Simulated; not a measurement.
# Sn_Ti in TiAl2O5 (Cmcm), charge −1, part 3 of 3

How does the lattice of TiAl2O5 (Cmcm) respond to Sn_Ti at charge −1, and which states lie at the filling edge? The model is a cell of 96 host atoms with 1 Ti taken out and 1 Sn put in.

Plane-wave PAW DFT, LDA; relaxation and single points of a defect supercell at fixed charge in a uniform background.

So far. Step 3 (Single point on the relaxed structure): Under LDA at the zone centre alone, the highest filled state is spin up, spread over 17 of 96 atoms, and the lowest empty one, 0.14 eV above it, is spin down, spread over 17 of 96 atoms.

## (4) A twin run

Level of this step: plane-wave PAW DFT, LDA; relaxation of a defect supercell at fixed charge, one choice changed.

The first relaxation is repeated from another random start, with a change in its input.

Contents of qm1_M1.try0/input.yaml:

```yaml
crystal:
  lattice:
    - [-10.72172113, 0.0, 0.0]
    - [3.57390704, -9.27001455, 0.0]
    - [0.0, 0.0, 9.54202632]
  atoms:
    - { symbol: Ti, position: [0.10454688, 0.31364065, 0.25] }
    - { symbol: Ti, position: [0.22878645, 0.18635935, 0.75] }
[... 1 atom line left out ...]
    - { symbol: Al, position: [0.21348341, 0.14045022, 0.05644929] }
[... 8 atom lines left out ...]
    - { symbol: O, position: [0.24476277, 0.23428832, 0.25] }
[... 19 atom lines left out ...]
    - { symbol: Sn, position: [0.43788022, 0.31364065, 0.25] }
[... 1 atom line left out ...]
    - { symbol: Al, position: [0.45318326, 0.35954978, 0.94355071] }
    - { symbol: Al, position: [0.54681674, 0.14045022, 0.05644929] }
    - { symbol: Al, position: [0.45318326, 0.35954978, 0.55644929] }
    - { symbol: Al, position: [0.54681674, 0.14045022, 0.44355071] }
    - { symbol: O, position: [0.39578768, 0.18736305, 0.06644794] }
[... 2 atom lines left out ...]
    - { symbol: O, position: [0.39578768, 0.18736305, 0.43355206] }
    - { symbol: O, position: [0.48500694, 0.45502082, 0.11767617] }
[... 1 atom line left out ...]
    - { symbol: O, position: [0.57809611, 0.23428832, 0.25] }
[... 1 atom line left out ...]
    - { symbol: O, position: [0.48500694, 0.45502082, 0.38232383] }
[... 48 atom lines left out ...]
    - { symbol: O, position: [0.84832639, 0.54497918, 0.61767617] }
  host:
    repeats: [3, 2, 1]
    atoms:
      - { symbol: Ti, position: [0.31364065, 0.6272813, 0.25] }
      - { symbol: Ti, position: [0.68635935, 0.3727187, 0.75] }
      # ... 14 more atoms of the perfect host
total_charge: -1
basis:
  ecutwfc: 420
  xc_grid: 2
hamiltonian:
  xc: lda
kpoints:
  mp_grid: { grid: [1, 1, 1] }
magnetization:
  spin_polarized: true
  initial_magnetization: 1
scf:
  occupations: { method: fermi_dirac, width: 0.01 }
  max_iter: 60
output:
  forces: true
  charged_corrections:
    epsilon: [4.01, 4.02, 4.4]
    static_epsilon: [10.08, 9.29, 21.4]
    defect_position: [0.438488, 0.315463, 0.25]
relax:
  f_tol: 0.02
  max_steps: 40
  random_displacement: { amplitude: 0.08, seed: 4352 }
```

Run with:

```sh
$ dft run input.yaml --threads 4 --pin off --max-ram 6594MiB --backend cpu --events-out ev --progress --plain --runs-dir out
```

Numbers of over 12 decimals in the logs are rounded to 6 here.

Output:

```text
[...]
Crystal: 96 atoms, lattice volume = 948.387 Å³
Basis set: ecut = 420 eV, 18519 PW (Γ), exchange–correlation on 144×144×128 points (8 copies of the dense FFT grid, shifted against one another)
Bands: 386, of which v1, the nominal top of the filled ones, is band 290 counted from 1 (289 counted from 0)
Symmetry: 1 space group operations
k-points: 1
[...]
Starting moments: Σ|m| = 1 μB on 96 of 96 sites
[...]
SCF iter   1: F=—  HF=-78620.930751 eV  |F-HF|=—  |Δ(HF+E_count)|=         —  Δρ=4.53e-2 (↑4.53e-2 ↓4.43e-2)  dr2=1.05e2  dr2_m=8.43e-2  M=1.000 μB ∫|m|=1.033 μB  β_m=1.00  ethr=3.10e-3  ⟨swp⟩=6.0  Hψ=3022  notcnv=0  defer=134
[...]
SCF iter  11: F=—  HF=-78586.825218 eV  |F-HF|=—  |Δ(HF+E_count)|=   1.61e-3  Δρ=1.19e-3 (↑1.19e-3 ↓4.93e-4)  dr2=4.62e-2  dr2_m=1.64e-3  M=1.000 μB ∫|m|=1.141 μB  β_m=0.30  ethr=1.22e-5  ⟨swp⟩=4.5  Hψ=816  notcnv=0  defer=164
[...]
spin-set hold released at iteration 11 (site moments contracting): the magnetisation degrees of freedom join the quasi-Newton model from the next iteration; the mixer history was flushed
SCF iter  12: F=—  HF=-78586.827375 eV  |F-HF|=—  |Δ(HF+E_count)|=   2.16e-3  Δρ=2.19e-3 (↑2.19e-3 ↓3.00e-4)  dr2=9.83e-2  dr2_m=1.01e-2  M=1.000 μB ∫|m|=1.148 μB  β_m=0.18  ethr=7.98e-6  ⟨swp⟩=5.5  Hψ=1258  notcnv=0  defer=164  recentre
[...]
SCF iter  21: F=-78586.825374 eV  HF=-78586.825374 eV  |F-HF|=3.06e-7  |Δ(HF+E_count)|=  2.62e-10  Δρ=3.97e-6 (↑3.97e-6 ↓1.73e-6)  dr2=3.63e-7  dr2_m=3.32e-8  M=1.000 μB ∫|m|=1.161 μB  ethr=9.82e-11  ⟨swp⟩=2.0  Hψ=1357  notcnv=0
SCF 1 converged in 21 iterations: F = -78586.825374 eV  dr2 = 3.63e-7
[...]
relax step   1: F+E_penalty+E_count = -78586.82537381 eV  Δ(F+E_penalty+E_count) = +0.000e0 eV  max|allowed force component| = 4.571e0 eV/Å  Δτ_max = 0.0000 Å  (21 SCF iters, dr2 threshold 1.00e-5 eV, accepted)
[...]
relax step   2: F+E_penalty+E_count = -78591.02219391 eV  Δ(F+E_penalty+E_count) = -4.197e0 eV  max|allowed force component| = 2.139e0 eV/Å  Δτ_max = 0.1119 Å  (11 SCF iters, dr2 threshold 1.00e-4 eV, accepted)
[...]
relax step   5: F+E_penalty+E_count = -78592.99964130 eV  Δ(F+E_penalty+E_count) = -2.324e-3 eV  max|allowed force component| = 3.283e-2 eV/Å  Δτ_max = 0.0137 Å  (8 SCF iters, dr2 threshold 3.63e-6 eV, accepted)
[...]
relax step   6: F+E_penalty+E_count = -78592.99977205 eV  Δ(F+E_penalty+E_count) = -1.307e-4 eV  max|allowed force component| = 2.749e-3 eV/Å  Δτ_max = 0.0017 Å  (8 SCF iters, accepted)
NSCF: frozen V_eff on 1 k-points
[...]
SCF converged after 8 iterations
Magnetization: 0.9983 μB (289.9992 up, 289.0008 down)
Absolute magnetization: 1.1629 μB (∫|ρ↑−ρ↓|, with the PAW one-centre terms)
[...]
Per-site moments (μB) at R_I (Å): [(0.039184, 0.751658), (0.078174, 0.755857), (0.000182468, 0.746807), [... 93 left out ...]
Free energy (F): -78592.999772 eV
[...]
Internal energy: -78592.999637 eV  (E = F + TS)
E sigma→0 (E₀):  -78592.999704 eV
Entropy (-TS):   -0.000135 eV (-0.001 meV/atom)
Fermi energy:    10.243431 eV
[...]
--- Forces (eV/Å), atoms counted from 1 ---
  atom   1  Ti    -0.00032152     0.00087906     0.00029098
  atom   2  Ti     0.00042745    -0.00078943     0.00017818
  [... 10 atoms left out ...]
  atom  13  O      0.00017300     0.00144496    -0.00085343
  [... 19 atoms left out ...]
  atom  33  Sn     0.00013006    -0.00274921     0.00024413
  [... 1 atom left out ...]
  atom  35  Al    -0.00067155    -0.00211307    -0.00050369
  atom  36  Al     0.00026236     0.00054827     0.00072010
  atom  37  Al     0.00033068    -0.00252235     0.00084991
  [... 1 atom left out ...]
  atom  39  O      0.00008767     0.00113807     0.00039479
  [... 2 atoms left out ...]
  atom  42  O     -0.00028404     0.00120127    -0.00098370
  atom  43  O     -0.00101136    -0.00094698     0.00213119
  [... 1 atom left out ...]
  atom  45  O     -0.00107143     0.00007117     0.00007486
  [... 1 atom left out ...]
  atom  47  O      0.00095852    -0.00036458    -0.00233115
  [... 49 atoms left out ...]
  max |Σ_I F_I| component: 1.02e-5 eV/Å
[...]
--- Band table (eV) ---
[...]
--- The result so far, ahead of a search for a lower minimum behind the relaxation; the run's own can be another ---
--- Relaxed structure (6 steps of the walk, 6 accepted, 0 SCFs on fresh bases) ---
  F+E_penalty+E_count = -78592.99977205 eV   max|allowed force component| = 2.749e-3 eV/Å
  atoms:
    - { symbol: Ti, position: [0.102049, 0.312869, 0.250167] }
    - { symbol: Ti, position: [0.228691, 0.186861, 0.750162] }
    [... 10 atoms left out ...]
    - { symbol: O, position: [0.234739, 0.225625, 0.250191] }
    [... 19 atoms left out ...]
    - { symbol: Sn, position: [0.437003, 0.311145, 0.250170] }
    [... 1 atom left out ...]
    - { symbol: Al, position: [0.454542, 0.363519, 0.938117] }
    - { symbol: Al, position: [0.548521, 0.138166, 0.055041] }
    - { symbol: Al, position: [0.454556, 0.363511, 0.562212] }
    [... 1 atom left out ...]
    - { symbol: O, position: [0.394315, 0.182801, 0.067493] }
    [... 2 atoms left out ...]
    - { symbol: O, position: [0.394328, 0.182811, 0.432864] }
    - { symbol: O, position: [0.486231, 0.458288, 0.106631] }
    [... 1 atom left out ...]
    - { symbol: O, position: [0.583118, 0.226901, 0.250168] }
    [... 1 atom left out ...]
    - { symbol: O, position: [0.486332, 0.458292, 0.393705] }
    [... 145 atoms left out ...]
```

Wall time 4.3 min (4 threads of Arm Neoverse V1, shared host); peak memory 2.2 GiB.

The change under test: free moment. Keys that steer the run, such as step limits, occupations and the start, can differ too, as the input shows.

Step by step:

| step | energy less that of the first step (eV) | largest force component (eV/Å) |
| --- | --- | --- |
| 1 | 0.0000 | 4.5713 |
| 2 | -4.1968 | 2.1387 |
| 3 | -6.1336 | 0.2181 |
| 4 | -6.1719 | 0.2409 |
| 5 | -6.1743 | 0.0328 |
| 6 | -6.1744 | 0.0027 |

The atoms that moved most (Å, from the sites as typed, ahead of the random displacement, the mean shift of all atoms taken out):

| atom | dx | dy | dz | length |
| --- | --- | --- | --- | --- |
| O43 | 0.000 | -0.031 | -0.107 | 0.112 |
| O47 | -0.001 | -0.031 | 0.107 | 0.112 |
| O13 | 0.078 | 0.079 | 0.000 | 0.111 |
| O45 | -0.079 | 0.067 | 0.000 | 0.104 |
| Al35 | 0.001 | -0.038 | -0.053 | 0.066 |
| Al37 | 0.001 | -0.038 | 0.053 | 0.065 |
| Ti50 | -0.001 | -0.058 | 0.000 | 0.058 |
| O60 | -0.001 | -0.041 | -0.028 | 0.050 |

With the change (free moment) the relaxation ends 0.000 eV below the first, level with it.

From the caveats of place-levels on the LDA run of this state at the zone centre alone, each cut to its opening words:

- charge −1 (1 μB): how wide its charge is, is not read beside other atoms or cores, and a band state would take no correction
- charge −1 (1 μB): its only k-point is the zone centre, where a defect's energies can be off by tenths of an eV or more
- charge −1 (1 μB): a band-filling correction moves a carrier to the host's band edge, which changes its energy by -0.105 eV
- charge −1 (1 μB): its alignment with the host at atomic sites is doubtful: the mean over the far sites moves by -0.0579 eV from their farther parts to their nearer, more than [...]
- charge −1 (1 μB): its displacements don't fall off away from the defect: farther atoms stand 0.022 Å off the host's places
- charge −1 (1 μB): flagged: stability check not made

The relaxation ends 64 meV an atom lower than the displaced start, with a largest force component of 0.0027 eV/Å.

## (5) Summary of results

```
charge                                                                 : −1
total moment                                                           : 1.00 μB, locked in the input
energy gained in the first finished relaxation of this state as set up : 6.48 eV, from the randomly displaced start
largest displacement from the ideal sites                              : 0.11 Å
neighbours of Sn33                                                     : O 1.93, O 1.93, O 2.02, O 2.02, O 2.11, O 2.11 Å
move of Sn33 off its site                                              : 0.02 Å
highest filled state at the first k-point                              : spin up, spread over 17 of 96 atoms
lowest empty state at the first k-point                                : 0.14 eV above it, spin down, spread over 17 of 96 atoms
largest moment in an atom's sphere                                     : 0.08 μB on Ti2; 4 others come within a tenth of that
```

What this shows: At charge −1 the cell relaxes by 6.48 eV from its start (a figure that depends in part on that start) in its first finished relaxation; after the last one (LDA) atoms stand up to 0.11 Å from the ideal sites; at the first k-point the highest filled state is spread over 17 of 96 atoms and the lowest empty one lies 0.14 eV above it. place-levels (LDA) holds charge −1 at 1 μB, and puts (0/−1) at 3.01 eV (with band filling) above the valence top, with a gap of 3.01 eV. The energy fell by 6.480 eV from the randomly displaced start; against the sites as typed, O47 ends farthest off, by 0.11 Å, once the mean shift is taken out. Under LDA at the zone centre alone, the place-levels run that reads this state adds a band-filling term of -0.10 eV, which it does where it finds carriers beyond a band edge of the host. Under LDA the spin or a carrier reads as spread out; as far as it is, those hyperfine couplings shrink as the cell grows and aren't those of a centre alone. With the change (free moment) the relaxation ends 0.000 eV below the first, level with it. What this leaves open: sampling at the zone centre alone can move energies of charged and open-shell states by tenths of an eV or more in cells of this size; LDA makes the gap too small and tends to spread out bound carriers; spin–orbit coupling, which can matter with heavy atoms, is left out.

[Logs are printed without paths, hosts, clocks, repeated set-up lines and the standing remarks that a program may print on its own settings, such as how far it seeks lower states.]

[Hosts, paths, dates, database ids (printed as entryN), source tags and the programs' standing remarks are cut or masked in the printed files.]

[A defect's name tells the site on which it was built; relaxed atoms can leave that site.]

[For some hosts the program warned that the k-mesh of the response run may be too coarse for force constants and the static dielectric constant; such warnings are not shown here.]
